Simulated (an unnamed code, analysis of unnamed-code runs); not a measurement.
# S_Si in Si (Fd-3m), charge 0, part 2 of 2

One charge state (0) of a substitutional impurity in Si (Fd-3m), run in a cell of 64 host atoms with 1 Si taken out and 1 S put in.

unnamed code; plane-wave PAW DFT, r2SCAN; relaxation and single points of a defect supercell.

So far: The structure; Geometry, r2SCAN.

## 2. Geometry, r2SCAN (continued)

Level of this step: plane-wave PAW DFT, r2SCAN; relaxation of all atoms of a defect supercell (unnamed code).

Step by step:

```csv
step,energy less that of the first step (eV),largest force component (eV/Å)
1,0.0000,1.3672
2,-1.1617,0.3684
3,-1.2933,0.1677
4,-1.3213,0.0941
5,-1.3314,0.0316
6,-1.3322,0.0131
7,-1.3324,0.0055
```

The atoms that moved most (Å, from the sites as typed, ahead of the random displacement, the mean shift of all atoms taken out):

```csv
atom,dx,dy,dz,length
S57,0.160,-0.160,0.160,0.277
Si23,-0.144,0.144,-0.144,0.249
Si16,-0.014,-0.058,0.057,0.083
Si61,0.058,0.014,0.057,0.083
Si38,0.057,-0.057,-0.013,0.082
Si28,-0.031,0.030,0.004,0.043
Si50,0.004,0.030,-0.030,0.043
Si19,-0.030,-0.003,-0.030,0.043
```

The largest force component ends at 0.0055 eV/Å, within the tolerance of 0.01 eV/Å. The energy fell by 1.33 eV, counted from the randomly displaced start.

Neighbours of S57 at the end:

```csv
atom,distance (Å)
Si38,2.350
Si16,2.350
Si61,2.350
Si23,2.884
Si59,3.645
Si42,3.646
Si44,3.646
Si58,3.842
Si27,3.842
Si51,3.843
Si34,3.843
Si60,3.843
Si12,3.843
```

## 3. Levels and charges at this geometry

The relaxed structure is kept and the sampling changed to a 2×2×2 shifted mesh. This run also reports how far each state near the gap is spread, and the spin density at the nuclei.

The sampling is now a 2×2×2 shifted mesh.

q0_M2.point/input.yaml reads:

```yaml
crystal:
  checkpoint: "../q0_M2.relax_smeared.run"
  host: checkpoint
basis:
  ecutwfc: 500
  xc_grid: 2
hamiltonian:
  xc: r2scan
kpoints:
  mp_grid: { grid: [2, 2, 2], shift: [0.5, 0.5, 0.5] }
magnetization:
  spin_polarized: true
  initial_magnetization: 2
  spin_locking: { lock_magnetization: hard }
scf:
  occupations: { method: fermi_dirac, width: 0.01 }
  max_iter: 100
output:
  forces: true
  eigenvalues: true
  charged_corrections:
    epsilon: 13.23
    static_epsilon: 13.23
    defect_position: [0.5, 0.5, 0.5]
  eigenstates: { localisation: true }
  populations: true
  efg: {}
  band_densities: [{ bands: [v1, v1] }, { bands: [c1, c1] }]
  write_density: true
  write_potential: true
  volumetric_format: npy
checkpoint:
  read: "../q0_M2.relax_smeared.run"
  write: "../q0_M2.point.run"
  compress: false
  write_wavefunctions: false
  write_every: 100000
```

The run is started by

```
> dft run input.yaml --threads 4 --pin off --max-ram 8478MiB --backend cpu --events-out ev --progress --plain --runs-dir out
```

Numbers of over 12 decimals in the logs are rounded to 6 here.

Output:

```text
[...]
crystal.checkpoint: the structure is that of <dir>, a `relax` run, at its step 7: its result, under r2scan at a charge of 0 e; 64 atoms read, 0 with a starting moment; crystal.structure_sha256 for this input is
[...]
Crystal: 64 atoms, lattice volume = 1290.932 Å³
Basis set: ecut = 500 eV, 32795 PW (Γ), exchange–correlation on 160×160×160 points (8 copies of the dense FFT grid, shifted against one another)
Bands: 194, of which v1, the nominal top of the filled ones, is band 129 counted from 1 (128 counted from 0)
Symmetry: 1 space group operations
[...]
k-points: 4 of 8 (time reversal used)
[...]
Stability of the state it starts from, as read at its close in the collinear treatment: not read, because the mixer in use, unlike msr1, does not test its closes by its own steps (another_mixer); its run was given moments
Starting moments: Σ|m| = 2 μB on 64 of 64 sites; this step starts from the density that it was given
[...]
SCF iter   1: F=—  HF=-41165.275209 eV  |F-HF|=—  |Δ(HF+E_count)|=         —  Δρ=1.35e-3 (↑1.35e-3 ↓1.26e-3)  dr2=1.28e-1  dr2_τ=3.47e-4  dr2_m=1.28e-3  M=2.000 μB ∫|m|=2.247 μB  β_m=1.20  ethr=5.23e-5  ⟨swp⟩=7.1  Hψ=11532  notcnv=0
[...]
spin=Collinear: Resta preconditioning applied to the charge; magnetization (m = ρ↑ − ρ↓) channel mixes plain (no charge-response kernel on spin).
SCF iter   2: F=—  HF=-41165.268515 eV  |F-HF|=—  |Δ(HF+E_count)|=   6.69e-3  Δρ=9.51e-4 (↑9.51e-4 ↓9.40e-4)  dr2=6.88e-2  dr2_τ=5.00e-5  dr2_m=6.98e-5  M=2.000 μB ∫|m|=2.208 μB  β_m=1.20  ethr=4.94e-5  ⟨swp⟩=2.9  Hψ=2649  notcnv=0  κ⁻¹=1.0e0(r=1)
[...]
SCF iter  13: F=-41165.257690 eV  HF=-41165.257690 eV  |F-HF|=2.62e-10  |Δ(HF+E_count)|=  2.33e-10  Δρ=1.89e-7 (↑1.79e-7 ↓1.89e-7)  dr2=2.08e-9  dr2_τ=4.29e-12  dr2_m=3.01e-11  M=2.000 μB ∫|m|=2.191 μB  ethr=2.16e-12  ⟨swp⟩=7.0  Hψ=7123  notcnv=0
SCF 1 converged in 13 iterations: F = -41165.257690 eV  dr2 = 2.08e-9
[...]
this state was not tested for a lower state beside it, because the mixer in use, unlike msr1, does not test its closes by its own steps (another_mixer; see scf.mixing.algorithm and scf.lower_state_search)
SCF converged after 13 iterations
Magnetization: 2.0000 μB (130.0000 up, 128.0000 down)
Absolute magnetization: 2.1944 μB (∫|ρ↑−ρ↓|, with the PAW one-centre terms)
[...]
Per-site moments (μB) at R_I (Å): [(0.00159808, 0.972687), (0.0013337, 0.971699), (0.0014698, 0.970793), [... 61 left out ...]
Free energy (F): -41165.257690 eV
[...]
Internal energy: -41165.257644 eV  (E = F + TS)
E sigma→0 (E₀):  -41165.257667 eV
Entropy (-TS):   -0.000046 eV (-0.001 meV/atom)
Fermi energy:    6.934306 (↑ 7.080573, ↓ 6.305299) eV
[...]
--- Forces (eV/Å), atoms counted from 1 ---
  atom   1  Si    -0.00086706     0.00140337    -0.00281346
  atom   2  Si    -0.00115759    -0.02114728     0.02065808
  [... 13 atoms left out ...]
  atom  16  Si     0.11617460     0.08692463    -0.08435811
  [... 6 atoms left out ...]
  atom  23  Si     0.04165570    -0.04378661     0.04104549
  [... 3 atoms left out ...]
  atom  27  Si     0.02302954     0.03857351     0.05388686
  [... 6 atoms left out ...]
  atom  34  Si    -0.03856129    -0.05474575     0.02362238
  [... 3 atoms left out ...]
  atom  38  Si    -0.08518423     0.08528364     0.11574140
  [... 12 atoms left out ...]
  atom  51  Si     0.05508755     0.03802944     0.02416916
  [... 5 atoms left out ...]
  atom  57  S     -0.00621524     0.00574616    -0.00796840
  atom  58  Si    -0.03922862    -0.02149396     0.05423541
  [... 1 atom left out ...]
  atom  60  Si     0.05461184    -0.02364582    -0.03933179
  atom  61  Si    -0.08588868    -0.11821088    -0.08407000
  [... 3 atoms left out ...]
  max |Σ_I F_I| component: 6.63e-3 eV/Å
--- PAW observables at the nuclei: V_zz in 10²¹ V/m², potentials from the cell's mean, atoms counted from 1 ---
  [... 30 lines on atoms farther from the defect left out ...]
  atom  16  Si V_zz =    +7.383096   η = 0.0471   by run symmetry: allowed
            electrostatic potential = -1357.109573 V   contact ρ = 12790.495391 e/Å³   contact ρ_s (e/Å³): all electrons +0.709827, valence +0.669282
  [... 12 lines on atoms farther from the defect left out ...]
  atom  23  Si V_zz =    +4.878832   η = 0.0011   by run symmetry: allowed
[...]
atom  27  Si V_zz =    +0.810638   η = 0.1985   by run symmetry: allowed
[...]
atom  34  Si V_zz =    +0.812456   η = 0.1987   by run symmetry: allowed
[...]
atom  38  Si V_zz =    +7.380541   η = 0.0471   by run symmetry: allowed
[...]
atom  51  Si V_zz =    +0.811934   η = 0.1984   by run symmetry: allowed
[...]
atom  57  S  V_zz =   -11.511431   η = 0.0003   by run symmetry: allowed
[...]
atom  58  Si V_zz =    +0.810390   η = 0.2004   by run symmetry: allowed
[...]
atom  60  Si V_zz =    +0.812923   η = 0.1985   by run symmetry: allowed
[...]
atom  61  Si V_zz =    +7.384550   η = 0.0466   by run symmetry: allowed
[...]
--- Band table (eV; the first three rows and the last of 8) ---
[...]
[... further k-points left out ...]
--- Löwdin populations: 64 sites ---
  site symbol       q [e]    m [muB]
     0     Si      3.9619     0.0049
     1     Si      3.9608     0.0061
  [... 13 atoms left out ...]
    15     Si      3.8248     0.1345
  [... 6 atoms left out ...]
    22     Si      3.9855     0.5878
  [... 3 atoms left out ...]
    26     Si      3.9641     0.0092
  [... 6 atoms left out ...]
    33     Si      3.9641     0.0092
  [... 3 atoms left out ...]
    37     Si      3.8248     0.1343
  [... 12 atoms left out ...]
    50     Si      3.9641     0.0092
  [... 5 atoms left out ...]
    56      S      6.1169     0.1234
    57     Si      3.9641     0.0092
  [... 1 atom left out ...]
    59     Si      3.9641     0.0092
    60     Si      3.8248     0.1346
  [... 3 atoms left out ...]
  spilling = 0.010551 (of n_electrons = 258.000000)
--- Band densities, each state counted as filled ---
  window                                       electrons  max residual (eV)  cut levels
  bands: [v1, v1]                    1.000000 + 1.000000             2.6e-4           0
  bands: [c1, c1]                    1.000000 + 1.000000             3.1e-4           1
```

Elapsed: 5.9 min, on 4 threads of Arm Neoverse V1, shared host; peak memory 6.6 GiB.

Under r2SCAN at a 2×2×2 shifted mesh the largest force component on this structure is 0.12 eV/Å, so it isn't at rest in these settings.

From eigenstates.tsv, first k-point; energies on the run's zero. The participation number counts the atoms that a state is spread over, of 64; bands count from 0.

```csv
spin,band,energy (eV),occupation,participation,largest share on,share
down,122,4.907,1.00,58.7,Si19,0.03
down,123,5.192,1.00,49.6,Si1,0.04
down,124,5.207,1.00,52.1,Si1,0.04
down,125,5.261,1.00,54.4,Si9,0.02
down,126,5.710,1.00,60.8,Si64,0.02
down,127,5.729,1.00,62.5,Si17,0.02
down,128,6.930,0.00,32.5,Si23,0.10
down,129,7.188,0.00,60.7,Si23,0.03
down,130,7.232,0.00,62.6,Si58,0.02
down,131,7.462,0.00,54.9,Si23,0.04
down,132,7.536,0.00,52.5,Si23,0.06
up,124,5.181,1.00,51.5,Si1,0.04
up,125,5.244,1.00,54.6,Si9,0.02
up,126,5.689,1.00,60.9,Si49,0.02
up,127,5.697,1.00,62.6,Si17,0.02
up,128,6.442,1.00,10.2,Si23,0.28
up,129,7.001,1.00,33.7,Si16,0.07
up,130,7.210,0.00,63.0,Si58,0.02
up,131,7.301,0.00,55.9,Si61,0.04
up,132,7.397,0.00,53.9,Si61,0.04
up,133,7.611,0.00,61.1,Si16,0.03
up,134,7.676,0.00,54.2,Si61,0.03
```

Under r2SCAN at the first k-point of a 2×2×2 shifted mesh, the highest filled state is spin up, spread over 34 of 64 atoms, and the lowest empty one, 0.07 eV below it, is spin down, spread over 33 of 64 atoms.

Löwdin populations of the atoms near the centre, and their excess over far atoms of the same element, which can also hold differences between inequivalent host sites (the log counts sites from 0):

```csv
atom,distance from the centre (Å),electrons,excess
S57,0.28,6.117,-
Si38,2.43,3.825,-0.136
Si61,2.43,3.825,-0.136
Si16,2.43,3.825,-0.136
Si23,2.61,3.985,0.025
Si51,3.83,3.964,0.004
Si60,3.83,3.964,0.004
Si34,3.83,3.964,0.004
```

The largest moments in the atoms' spheres: Si23 0.20, S57 0.09, Si61 0.05, Si16 0.05, Si38 0.05, Si9 0.02 μB.

Contact couplings A = (2/3) μ0 ge μB gN μN ρs / (2S h), for each element's most abundant magnetic isotope:

```csv
atom,isotope,distance from the centre (Å),contact spin density (e/Å³),A (MHz)
Si23,29Si,2.61,2.56,-168.6
S57,33S,0.28,5.28,134.3
Si61,29Si,2.43,0.710,-46.8
Si16,29Si,2.43,0.710,-46.7
Si38,29Si,2.43,0.709,-46.7
Si9,29Si,7.69,0.494,-32.5
Si33,29Si,7.69,0.494,-32.5
Si17,29Si,7.69,0.493,-32.5
Si22,29Si,5.96,0.266,-17.5
Si24,29Si,5.95,0.266,-17.5
```

Spin density in the ac plane at fractional y = 0.500, through the centre, with atoms of Si and S within 0.45 Å of it.

Ten even steps from '_' (-0.41 × 1e-2 e/Å³) to '@' (4.24 × 1e-2 e/Å³), each cell a mean:
```
..................______________________________..............
..................______________________......................
____..............__________________..........................
..................__________________..........................
..................______________....________..................
__......________________..............__________..............
__________......______..................__________..........__
______........______..::::::................________........__
..............____..::::::::..__....::::......______......____
............____....::::::....__..::::::........____....______
........______............::++==--++--..............__________
______________..........__::@@@@++--..__..........____________
______________..........____++@@@@==..__..........____________
______............::----::____::--::..::::........____________
____..........__..::--++==::..____..::--::::....______________
____..........____..::====--::......::::::....________________
______________________..::::..............____________________
............____________..............____________............
........::::::..__________........______......__..............
__....::------::____........__________........__..............
____....::--::....__........________........____..............
....__............__........______..........____..............
......____........____..________..........______..............
........____......________________......________......____....
```
Columns run along a (10.9 Å), rows up along c (10.9 Å). Atoms in or near the plane, at fractional coordinates: Si at (0.00, 0.00), Si at (0.25, 0.25), Si at (0.00, 0.50), Si at (0.25, 0.75), Si at (0.50, 0.00), Si at (0.75, 0.25), S at (0.51, 0.51), Si at (0.75, 0.75).

Valence density in the ac plane at fractional y = 0.500, through the centre, with atoms of Si and S within 0.45 Å of it. It is the smooth field of the valence electrons, not physical close to the nuclei.

Values in units of 1e-1 e/Å³, 13 rows by 16 columns, each cell a mean:
```
2.9 3.1 1.2 0.5 0.4 0.9 2.5 3.3 3.0 3.1 1.2 0.5 0.4 0.9 2.6 3.3
1.8 1.8 1.7 1.8 1.8 1.7 1.7 1.8 1.8 1.8 1.7 1.8 1.9 1.8 1.8 1.9
0.4 0.9 2.5 3.3 3.0 3.1 1.2 0.5 0.4 0.9 2.5 3.3 3.0 3.2 1.2 0.5
0.3 0.8 2.6 3.0 2.3 3.2 1.2 0.4 0.3 0.8 2.6 3.1 2.4 3.2 1.2 0.4
1.2 1.4 2.0 2.5 2.5 2.1 1.3 1.3 1.7 1.7 1.9 2.5 2.5 2.1 1.5 1.3
3.3 2.9 1.3 0.7 0.6 0.7 1.9 6.7 8.6 6.1 1.5 0.6 0.6 1.0 2.4 3.4
2.0 3.2 1.1 0.4 0.2 0.4 2.1 9.0 8.3 6.9 1.3 0.3 0.3 0.8 2.6 2.7
3.1 2.6 1.4 0.9 0.7 0.8 1.1 2.8 4.2 2.4 1.2 0.9 0.9 1.2 2.2 3.1
0.9 1.2 2.2 3.0 2.9 2.2 1.0 0.5 0.5 0.9 2.1 3.1 3.1 2.5 1.4 0.9
0.3 0.8 2.7 2.6 2.1 3.1 1.0 0.3 0.3 0.8 2.6 2.6 2.0 3.2 1.1 0.4
0.6 1.0 2.5 3.4 3.2 2.9 1.3 0.6 0.6 1.0 2.4 3.4 3.2 2.8 1.3 0.7
2.5 2.1 1.6 1.4 1.3 1.5 2.0 2.5 2.5 2.1 1.6 1.3 1.2 1.4 2.0 2.4
2.4 3.2 1.1 0.4 0.3 0.8 2.6 3.0 2.4 3.2 1.2 0.4 0.3 0.8 2.6 3.0
```
Columns run along a (10.9 Å), rows up along c (10.9 Å). Atoms in or near the plane, at fractional coordinates: Si at (0.00, 0.00), Si at (0.25, 0.25), Si at (0.00, 0.50), Si at (0.25, 0.75), Si at (0.50, 0.00), Si at (0.75, 0.25), S at (0.51, 0.51), Si at (0.75, 0.75).

Electrostatic potential energy in the ac plane at fractional y = 0.500, through the centre, with atoms of Si and S within 0.45 Å of it. With pseudopotentials it is smooth inside the atoms' cores, unlike the true potential.

Ten even steps from '0' (-50 eV) to '9' (10 eV), each cell a mean:
```
0269999999999620048999999999840
5789999999999875679999999999986
9999999999999999999999999999999
9999998888999999999999888999999
9999986335899999999997423789999
9999972002799999999985000489999
9999973003799999999986101589999
9999987557899999999998766899999
9999999999999999999999999999999
8899999999999987789999999999998
2479999999999853337999999999863
0158999999999843326999999999830
0268999999999863347999999999841
5789999999999998789999999999986
9999999999999999999999999999999
9999998889999999999999888999999
9999986336899999999997424799999
9999962002799999999984000489999
9999973003799999999985101589999
9999987557899999999998656899999
9999999999999999999999999999999
8899999999999988889999999999998
2579999999999852368999999999863
0168999999999610038999999999730
```
Columns run along a (10.9 Å; values clipped at the 3rd and 97th percentile), rows up along c (10.9 Å). Atoms in or near the plane, at fractional coordinates: Si at (0.00, 0.00), Si at (0.25, 0.25), Si at (0.00, 0.50), Si at (0.25, 0.75), Si at (0.50, 0.00), Si at (0.75, 0.25), S at (0.51, 0.51), Si at (0.75, 0.75).

From the caveats of place-levels on the r2SCAN run of this state at a 2×2×2 shifted mesh, each cut to its opening words:

- charge 0 (2 μB): its moments are held at its close (magnetization.spin_locking), by a field of 0.067 eV a Bohr magneton, and its energy and levels are of the state that this [...]
- charge 0 (2 μB): flagged: stability check not made

## 4. Summary of results

```yaml
charge: 0
total_moment: 2.00 μB, locked in the input
energy_over_the_lowest_state_of_this_charge_uncorrected: 0.28 eV
energy_gained_in_the_first_finished_relaxation_of_this_state_as_set_up: 1.33 eV, from the randomly displaced start
largest_displacement_from_the_ideal_sites: 0.28 Å
neighbours_of_s57: Si 2.35, Si 2.35, Si 2.35, Si 2.88, Si 3.65, Si 3.65, Si 3.65 Å
move_of_s57_off_its_site: 0.28 Å
highest_filled_state_at_the_first_k_point: spin up, spread over 34 of 64 atoms
lowest_empty_state_at_the_first_k_point: 0.07 eV below it, spin down, spread over 33 of 64 atoms
```

In words: At charge 0 the cell relaxes by 1.33 eV from its start (a figure that depends in part on that start) in its first finished relaxation; after the last one (r2SCAN) atoms stand up to 0.28 Å from the ideal sites; at the first k-point the highest filled state is spread over 34 of 64 atoms and the lowest empty one lies 0.07 eV below it. place-levels (r2SCAN) holds charge 0 at 0 μB (lowest) and 2 μB (0.28 eV over the lowest), and puts (+1/0) at 0.57 eV and (0/−1) at 0.87 eV (with band filling) above the valence top, with a gap of 0.77 eV. Another run of this charge, with another spin or start, lies 0.28 eV lower under r2SCAN at a 2×2×2 shifted mesh, so this is not the ground state. The energy fell by 1.332 eV from the randomly displaced start; against the sites as typed, S57 ends farthest off, by 0.28 Å, once the mean shift is taken out. Under r2SCAN the spin or a carrier reads as spread out; as far as it is, those hyperfine couplings shrink as the cell grows and aren't those of a centre alone. Keep in mind: r2SCAN makes the gap too small and tends to spread out bound carriers; force components of up to 0.12 eV/Å remain in a run at the final settings.

[Logs are printed without paths, hosts, clocks, repeated set-up lines and the standing remarks that a program may print on its own settings, such as how far it seeks lower states.]

[Hosts, paths, dates, database ids (printed as entryN), source tags and the programs' standing remarks are cut or masked in the printed files.]

[A defect's name tells the site on which it was built; relaxed atoms can leave that site.]

[For some hosts the program warned that the k-mesh of the response run may be too coarse for force constants and the static dielectric constant; such warnings are not shown here.]
